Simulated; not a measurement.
## GdCo2Ge2: parallel and opposed starts

Wanted: the moments of GdCo2Ge2 and the energy of each order that was tried.

Calculated with an electronic-structure code; PBEsol with U = 6 eV on Gd f; plane-wave spin-polarised DFT, collinear, default PAW files, self-consistent single point.

## (1) Set-up

Symmetry: I4/mmm, No. 139, tetragonal system. Conventional cell: a = 3.950 Å, b = 3.950 Å, c = 10.092 Å, α = 90.00°, β = 90.00°, γ = 90.00°. Gd has 8 Ge at 3.09 Å and 8 Co at 3.20 Å nearest. Nearest to Co lie 4 Ge at 2.32 Å and 4 Co at 2.79 Å and 4 Gd at 3.20 Å. Nearest to Ge lie 4 Co at 2.32 Å and 1 Ge at 2.62 Å and 4 Gd at 3.09 Å. Farther neighbours are not listed.

## (2) Run 1 (ferro +++)

The density is converged from the given moments; the state reached depends on that start.

All moments start parallel, the simplest order.

The input, input.yaml:

```yaml
crystal:
  lattice:
    - [-1.9751901181, 1.9751901181, 5.0459706757]
    - [1.9751901181, -1.9751901181, 5.0459706757]
    - [1.9751901181, 1.9751901181, -5.0459706757]
  atoms:
    - { symbol: Gd, position: [0.0, 0.0, 0.0], spin: 7.0 }
    - { symbol: Co, position: [0.25, 0.75, 0.5], spin: 2.0 }
    - { symbol: Co, position: [0.75, 0.25, 0.5], spin: 2.0 }
    - { symbol: Ge, position: [0.37005277, 0.37005277, 0.0] }
    - { symbol: Ge, position: [0.62994723, 0.62994723, 0.0] }
magnetization:
  spin_polarized: true
kpoints:
  mp_grid: { grid: [14, 14, 14] }
hamiltonian:
  xc: pbesol
  hubbard:
    sites: [{ species: Gd, l: f, u_eff: 6.0 }]
    projectors: ortho-atomic
scf:
  occupations: { method: fermi_dirac, width: 0.1 }
  lower_state_search: "off"
checkpoint:
  write: ground.run
  compress: false
  write_wavefunctions: false
  write_every: 100000
```

Command:

```
$ dft run input.yaml --threads 4 --pin off --max-ram 8192MiB --backend cpu --events-out ev --progress --plain --runs-dir out
```

Numbers of over 12 decimals in the logs are rounded to 6 here.

What it wrote:

```text
basis.fft_grid_basis auto: the FFT boxes are laid along the combinations [[1, 0, 1], [0, 1, 1], [0, 0, 1]] of the cell's own vectors, 3.950, 3.950 and 5.768 Å long. The dense box has 27×27×40 points. Along the cell's own vectors, as sized, it would have 40×40×40, 2.19 times as many. Of the 16 symmetry operations that the crystal satisfies within crystal.symmetry.tolerance (time reversal apart; of a slab, those that k [...]
Engine: dft, aarch64-unknown-linux-gnu
Pseudopotentials: kind: paw
Pseudopotential: Gd, paw, valence charge 18, recommended cutoff 420 eV (normal), Gd.paw
Pseudopotential: Co, paw, valence charge 17, recommended cutoff 420 eV (normal), Co.paw
Pseudopotential: Ge, paw, valence charge 14, recommended cutoff 420 eV (normal), Ge.paw
Functional definition: PBEsol
  exchange = pbesol_x
  correlation = pbesol_c
Crystal: 5 atoms, lattice volume = 78.745 Å³
Basis set: ecut = 420 eV, 1573 PW (Γ), FFT grids on a1+a3, a2+a3, a3
Bands: 55, of which v1, the nominal top of the filled ones, is band 40 counted from 1 (39 counted from 0)
Symmetry: 16 space group operations
Space group: I4/mmm (ITA 139), of the structure as read, at distance tolerance 4.3e-5 Å
Magnetic group: BNS 139.531 (UNI 1191), of the structure as read, at distance tolerance 4.3e-5 Å
k-points: 244 of 2744
Non-local potential: Gd, projectors of the file, l = 0: 3, l = 1: 2, l = 2: 2, l = 3: 3
Non-local potential: Co, projectors of the file, l = 0: 3, l = 1: 2, l = 2: 3, l = 3: 1
Non-local potential: Ge, projectors of the file, l = 0: 2, l = 1: 2, l = 2: 3, l = 3: 1
PAW form: soft (Blöchl's): semilocal exchange-correlation on the pseudo side does not see the compensation charge
PAW frozen core: Gd, regenerated for the run's functional, and the local potential with it (the file was generated under x = pbe(κ = 0.804, μ = 0.219515), c = pbe(β = 0.066725))
PAW frozen core: Co, regenerated for the run's functional, and the local potential with it (the file was generated under x = pbe(κ = 0.804, μ = 0.219515), c = pbe(β = 0.066725))
PAW frozen core: Ge, regenerated for the run's functional, and the local potential with it (the file was generated under x = pbe(κ = 0.804, μ = 0.219515), c = pbe(β = 0.066725))
PAW one-centre angular grid: Gd, 590 points (default); XC on 64 Gauss nodes
PAW one-centre angular grid: Co, 590 points (default); XC on 64 Gauss nodes
PAW one-centre angular grid: Ge, 590 points (default); XC on 64 Gauss nodes
Initial density: superposition of atomic densities (chi_scale 0.1, normalization cell, long waves kept (reshape's long-wave potential 0.00 eV rms))
Starting moments: Σ|m| = 11 μB on 3 of 5 sites
Initial wavefunctions: pseudopotential atomic-orbital guess
Functional: x = pbesol(κ = 0.804, μ = 0.123457), c = pbesol(β = 0.046)
SCF iter   1: F=—  HF=-27920.977653 eV  |F-HF|=—  |Δ(HF+E_count)|=         —  Δρ=1.91e-1 (↑1.75e-1 ↓1.91e-1)  dr2=2.61e0  dr2_m=2.31e1  M=9.884 μB ∫|m|=10.180 μB  β_m=0.30  ethr=3.10e-3  ⟨swp⟩=5.9  Hψ=95848  notcnv=0  defer=31
preconditioner: auto → Kerker (q_TF=auto, 2.735 Å⁻¹)  [metal: Δε(μ)=0.004 eV  Ē_g=15.417 eV  σ=0.100 eV  W_gap=0.01  n_scr=32 (ndim 8)  ℏωp=32.9 eV  f_vac=0.000  D(μ)=4.73/eV (n_scr^D=36)]
spin=Collinear: Kerker preconditioning applied to the charge; magnetization (m = ρ↑ − ρ↓) channel mixes plain (no charge-response kernel on spin).
SCF iter   2: F=—  HF=-27922.228113 eV  |F-HF|=—  |Δ(HF+E_count)|=    1.25e0  Δρ=1.48e-1 (↑1.23e-1 ↓1.48e-1)  dr2=1.62e0  dr2_m=1.31e1  M=9.267 μB ∫|m|=9.564 μB  β_m=0.30  ethr=3.10e-3  ⟨swp⟩=2.1  Hψ=44671  notcnv=0  defer=999
SCF iter   3: F=—  HF=-27923.053300 eV  |F-HF|=—  |Δ(HF+E_count)|=   8.25e-1  Δρ=1.02e-1 (↑9.44e-2 ↓1.02e-1)  dr2=5.16e-1  dr2_m=6.83e0  M=9.120 μB ∫|m|=9.440 μB  β_m=0.30  ethr=2.03e-3  ⟨swp⟩=2.4  Hψ=36130  notcnv=0  defer=999
SCF iter   4: F=—  HF=-27923.450509 eV  |F-HF|=—  |Δ(HF+E_count)|=   3.97e-1  Δρ=7.52e-2 (↑7.25e-2 ↓7.52e-2)  dr2=7.41e-2  dr2_m=3.93e0  M=8.930 μB ∫|m|=9.249 μB  β_m=0.30  ethr=6.46e-4  ⟨swp⟩=2.1  Hψ=51830  notcnv=0  defer=1024
SCF iter   5: F=—  HF=-27923.695050 eV  |F-HF|=—  |Δ(HF+E_count)|=   2.45e-1  Δρ=5.75e-2 (↑5.45e-2 ↓5.75e-2)  dr2=6.28e-2  dr2_m=2.26e0  M=8.741 μB ∫|m|=9.059 μB  β_m=0.30  ethr=9.26e-5  ⟨swp⟩=2.5  Hψ=43779  notcnv=0  defer=1240
SCF iter   6: F=—  HF=-27923.835757 eV  |F-HF|=—  |Δ(HF+E_count)|=   1.41e-1  Δρ=4.39e-2 (↑4.39e-2 ↓4.10e-2)  dr2=1.05e-2  dr2_m=1.30e0  M=8.595 μB ∫|m|=8.914 μB  β_m=0.30  ethr=7.84e-5  ⟨swp⟩=2.5  Hψ=46266  notcnv=0  defer=1286
SCF iter   7: F=—  HF=-27923.926078 eV  |F-HF|=—  |Δ(HF+E_count)|=   9.03e-2  Δρ=3.51e-2 (↑3.51e-2 ↓3.28e-2)  dr2=4.37e-3  dr2_m=8.30e-1  M=8.436 μB ∫|m|=8.750 μB  β_m=0.30  ethr=1.32e-5  ⟨swp⟩=2.0  Hψ=52056  notcnv=0  defer=1286
SCF iter   8: F=—  HF=-27923.981394 eV  |F-HF|=—  |Δ(HF+E_count)|=   5.53e-2  Δρ=2.84e-2 (↑2.84e-2 ↓2.71e-2)  dr2=1.67e-3  dr2_m=5.56e-1  M=8.300 μB ∫|m|=8.603 μB  β_m=0.30  ethr=5.47e-6  ⟨swp⟩=2.0  Hψ=43980  notcnv=0  defer=1286
SCF iter   9: F=—  HF=-27924.016853 eV  |F-HF|=—  |Δ(HF+E_count)|=   3.55e-2  Δρ=2.39e-2 (↑2.21e-2 ↓2.39e-2)  dr2=1.79e-3  dr2_m=3.83e-1  M=8.191 μB ∫|m|=8.479 μB  β_m=0.30  ethr=2.09e-6  ⟨swp⟩=2.0  Hψ=48336  notcnv=0  defer=1286
SCF iter  10: F=—  HF=-27924.042836 eV  |F-HF|=—  |Δ(HF+E_count)|=   2.60e-2  Δρ=2.02e-2 (↑1.97e-2 ↓2.02e-2)  dr2=6.44e-4  dr2_m=2.87e-1  M=8.087 μB ∫|m|=8.361 μB  β_m=0.30  ethr=2.09e-6  ⟨swp⟩=2.0  Hψ=41425  notcnv=0  defer=1286
[...]
spin-set hold released at iteration 10 (site moments contracting): the magnetisation degrees of freedom join the quasi-Newton model from the next iteration; the mixer history was flushed
[...]
SCF iter  13: F=—  HF=-27924.178112 eV  |F-HF|=—  |Δ(HF+E_count)|=   7.14e-2  Δρ=1.97e-2 (↑1.97e-2 ↓1.28e-2)  dr2=6.26e-1  dr2_m=9.42e-3  M=7.392 μB ∫|m|=7.521 μB  β_m=0.44  ethr=6.47e-7  ⟨swp⟩=3.5  Hψ=71743  notcnv=0  defer=1550  recentre
SCF iter  14: F=—  HF=-27924.126612 eV  |F-HF|=—  |Δ(HF+E_count)|=   5.15e-2  Δρ=2.77e-3 (↑2.77e-3 ↓2.17e-3)  dr2=8.21e-4  dr2_m=4.31e-3  M=7.419 μB ∫|m|=7.534 μB  β_m=0.76  ethr=6.47e-7  ⟨swp⟩=3.9  Hψ=66230  notcnv=0  defer=1728
SCF iter  15: F=—  HF=-27924.128902 eV  |F-HF|=—  |Δ(HF+E_count)|=   2.29e-3  Δρ=9.48e-4 (↑9.48e-4 ↓6.69e-4)  dr2=3.81e-4  dr2_m=4.03e-4  M=7.318 μB ∫|m|=7.410 μB  β_m=0.88  ethr=6.47e-7  ⟨swp⟩=2.1  Hψ=48112  notcnv=0  defer=1792
SCF iter  16: F=—  HF=-27924.129556 eV  |F-HF|=—  |Δ(HF+E_count)|=   6.53e-4  Δρ=6.75e-4 (↑5.62e-4 ↓6.75e-4)  dr2=8.94e-4  dr2_m=1.74e-5  M=7.263 μB ∫|m|=7.349 μB  β_m=0.91  ethr=4.76e-7  ⟨swp⟩=2.1  Hψ=44405  notcnv=0  defer=1792
SCF iter  17: F=—  HF=-27924.129513 eV  |F-HF|=—  |Δ(HF+E_count)|=   4.27e-5  Δρ=2.16e-4 (↑2.16e-4 ↓1.88e-4)  dr2=9.76e-5  dr2_m=1.88e-6  M=7.252 μB ∫|m|=7.338 μB  β_m=0.75  ethr=4.76e-7  ⟨swp⟩=1.6  Hψ=30933  notcnv=0  defer=1716
SCF iter  18: F=—  HF=-27924.129503 eV  |F-HF|=—  |Δ(HF+E_count)|=   1.03e-5  Δρ=7.98e-5 (↑7.85e-5 ↓7.98e-5)  dr2=1.24e-5  dr2_m=2.82e-7  M=7.249 μB ∫|m|=7.335 μB  β_m=0.87  ethr=1.22e-7  ⟨swp⟩=2.2  Hψ=34288  notcnv=0  defer=1698
SCF iter  19: F=—  HF=-27924.129503 eV  |F-HF|=—  |Δ(HF+E_count)|=   5.30e-7  Δρ=7.85e-5 (↑7.85e-5 ↓7.32e-5)  dr2=1.29e-5  dr2_m=5.42e-8  M=7.249 μB ∫|m|=7.335 μB  β_m=0.81  ethr=1.54e-8  ⟨swp⟩=1.1  Hψ=25085  notcnv=0  defer=1697
SCF iter  20: F=—  HF=-27924.129502 eV  |F-HF|=—  |Δ(HF+E_count)|=   1.18e-6  Δρ=9.55e-6 (↑6.37e-6 ↓9.55e-6)  dr2=2.08e-7  dr2_m=6.49e-9  M=7.249 μB ∫|m|=7.335 μB  β_m=0.90  ethr=1.54e-8  ⟨swp⟩=2.0  Hψ=27935  notcnv=0  defer=1697
SCF iter  21: F=—  HF=-27924.129502 eV  |F-HF|=—  |Δ(HF+E_count)|=   1.13e-8  Δρ=9.46e-6 (↑7.44e-6 ↓9.46e-6)  dr2=1.87e-7  dr2_m=1.32e-9  M=7.249 μB ∫|m|=7.335 μB  β_m=0.95  ethr=1.25e-10  ⟨swp⟩=3.1  Hψ=56993  notcnv=0
SCF iter  22: F=-27924.129502 eV  HF=-27924.129502 eV  |F-HF|=9.52e-9  |Δ(HF+E_count)|=   9.92e-9  Δρ=1.63e-6 (↑1.22e-6 ↓1.63e-6)  dr2=6.51e-9  dr2_m=7.62e-11  M=7.249 μB ∫|m|=7.334 μB  ethr=1.25e-10  ⟨swp⟩=1.3  Hψ=54463  notcnv=0
SCF 1 converged in 22 iterations: F = -27924.129502 eV  dr2 = 6.51e-9
  greatest PAW one-centre occupation: 1.001 electrons in one spin orbital (limit 2), on the Co atom at site 2 (counted from 0), in its partial waves of l = 1
SCF converged after 22 iterations
Magnetization: 7.2488 μB (43.6244 up, 36.3756 down)
Absolute magnetization: 7.3348 μB (∫|ρ↑−ρ↓|, with the PAW one-centre terms)
Spin contamination: 0.1021 ħ² per cell (⟨S²⟩ above its minimum at these occupations)
Per-site moments (μB) at R_I (Å): [(7.085695, 1.272920), (0.023757, 0.955832), (0.023757, 0.955832), (-0.00880108, 0.955832), (-0.00880108, 0.955832)]
Free energy (F): -27924.129502 eV
Harris-Foulkes:  -27924.129502 eV  (|F-HF|=9.52e-9)
Internal energy: -27924.010557 eV  (E = F + TS)
E sigma→0 (E₀):  -27924.070030 eV
Entropy (-TS):   -0.118945 eV (-23.789 meV/atom)
Fermi energy:    15.608674 eV
--- Per-component energies (eV) ---
  E_band       = -670.757775
  E_kinetic    = 1545.650655
  E_local      = -12794.434241  (includes V_loc(G=0)·N_el)
  E_nonlocal   = 2046.528268
  E_hartree    = 5532.182429
  E_xc         = -702.190339
  E_vxc        = -797.643792  (∫ρ·V_xc dr)
  E_hubbard    = 0.107024  (on-site DFT+U / exact-exchange correction)
  E_vhub       = -20.851923  (the Hubbard potential's part of the band-sum identity)
  E_paw        = -13273.846184  (= ΣΔE_a)
  E_vpaw       = -1714.367103  (= ΣTr[D̂ρ^β])
  E_aug_tail   = 0.000647  (compensation charges beyond the density's cutoff)
  E_ewald      = -10280.882698
  E_core_change = 2.873882  (= ΣΔE_core)
  E_smearing   = -0.118945  (= −TS)
  E_closure    = 0.000000  (closes the sum)
  Σ components = -27924.129502   (vs F -27924.129502, Δ=0.00e0)
Occupation matrices written to <dir>
```

It took 70 s on 4 threads of Arm Neoverse V1, shared host; peak memory 1.8 GiB.

In the SCF lines HF is the Harris–Foulkes energy and dr2 the Hartree energy of the density residual, in eV; the loop may stop once dr2 is under the threshold and the program's other checks hold. Hψ counts applications of the Hamiltonian.

Site moment by atom:

```tsv
atom	site moment (μB)
Gd1	7.09
Co2	0.02
Co3	0.02
Ge4	-0.01
Ge5	-0.01
```

The run ends ferromagnetic, with moments up to 7.09 μB; some typed moments fell under 0.15 μB.

## (3) Run 2 (ferri ++−)

Now an order with opposed moments, at the same cutoff and smearing.

Changes to input.yaml since step 2:

```diff
@@ -8,3 +8,3 @@
     - { symbol: Co, position: [0.25, 0.75, 0.5], spin: 2.0 }
-    - { symbol: Co, position: [0.75, 0.25, 0.5], spin: 2.0 }
+    - { symbol: Co, position: [0.75, 0.25, 0.5], spin: -2.0 }
     - { symbol: Ge, position: [0.37005277, 0.37005277, 0.0] }
```

What it wrote:

```text
[...]
Crystal: 5 atoms, lattice volume = 78.745 Å³
Basis set: ecut = 420 eV, 1573 PW (Γ), FFT grids on a1+a3, a2+a3, a3
Bands: 55, of which v1, the nominal top of the filled ones, is band 40 counted from 1 (39 counted from 0)
Symmetry: 8 space group operations
[...]
k-points: 244 of 2744 (time reversal used)
[...]
Starting moments: Σ|m| = 11 μB on 3 of 5 sites
[...]
SCF iter   1: F=—  HF=-27921.054561 eV  |F-HF|=—  |Δ(HF+E_count)|=         —  Δρ=2.00e-1 (↑1.73e-1 ↓2.00e-1)  dr2=3.03e0  dr2_m=2.39e1  M=7.512 μB ∫|m|=9.841 μB  β_m=0.30  ethr=3.10e-3  ⟨swp⟩=5.6  Hψ=92645  notcnv=0  defer=179
[...]
SCF iter  26: F=-27924.129502 eV  HF=-27924.129502 eV  |F-HF|=8.01e-8  |Δ(HF+E_count)|=   8.97e-7  Δρ=5.60e-6 (↑5.60e-6 ↓5.35e-6)  dr2=8.71e-8  dr2_m=6.41e-11  M=7.249 μB ∫|m|=7.334 μB  ethr=5.97e-11  ⟨swp⟩=1.2  Hψ=76371  notcnv=0
SCF 1 converged in 26 iterations: F = -27924.129502 eV  dr2 = 8.71e-8
[...]
SCF converged after 26 iterations
an eigenvalue changed by more than its tolerance at an iteration that met the thresholds in force, so the SCF went on 2 times, its first undamped step at iteration 24: the last check found none over its tolerance
Magnetization: 7.2488 μB (43.6244 up, 36.3756 down)
Absolute magnetization: 7.3348 μB (∫|ρ↑−ρ↓|, with the PAW one-centre terms)
[...]
Per-site moments (μB) at R_I (Å): [(7.085698, 1.272920), (0.023759, 0.955832), (0.023728, 0.955832), (-0.00880116, 0.955832), (-0.00880116, 0.955832)]
Free energy (F): -27924.129502 eV
[...]
Internal energy: -27924.010561 eV  (E = F + TS)
E sigma→0 (E₀):  -27924.070031 eV
Entropy (-TS):   -0.118941 eV (-23.788 meV/atom)
Fermi energy:    15.608734 eV
[...]
Occupation matrices written to <dir>
```

Wall time 2.7 min (4 threads); peak memory 1.8 GiB.

Site moment by atom:

```tsv
atom	site moment (μB)
Gd1	7.09
Co2	0.02
Co3	0.02
Ge4	-0.01
Ge5	-0.01
```

The run ends ferromagnetic, with moments up to 7.09 μB; some typed moments fell under 0.15 μB.

[end of part 1 of 2]

[Logs and program files are shortened in this print: banners, set-up blocks, solver, clock and traceback lines can be left out without a mark of their own.]

[Logs are printed without paths, hosts, clocks, repeated set-up lines and the standing remarks that a program may print on its own settings, such as how far it seeks lower states.]

[Hosts, paths, dates, database ids (printed as entryN), source tags and the programs' standing remarks are cut or masked in the printed files.]

[Where a cell is said to come from a database of computed structures, the database is the Materials Project.]
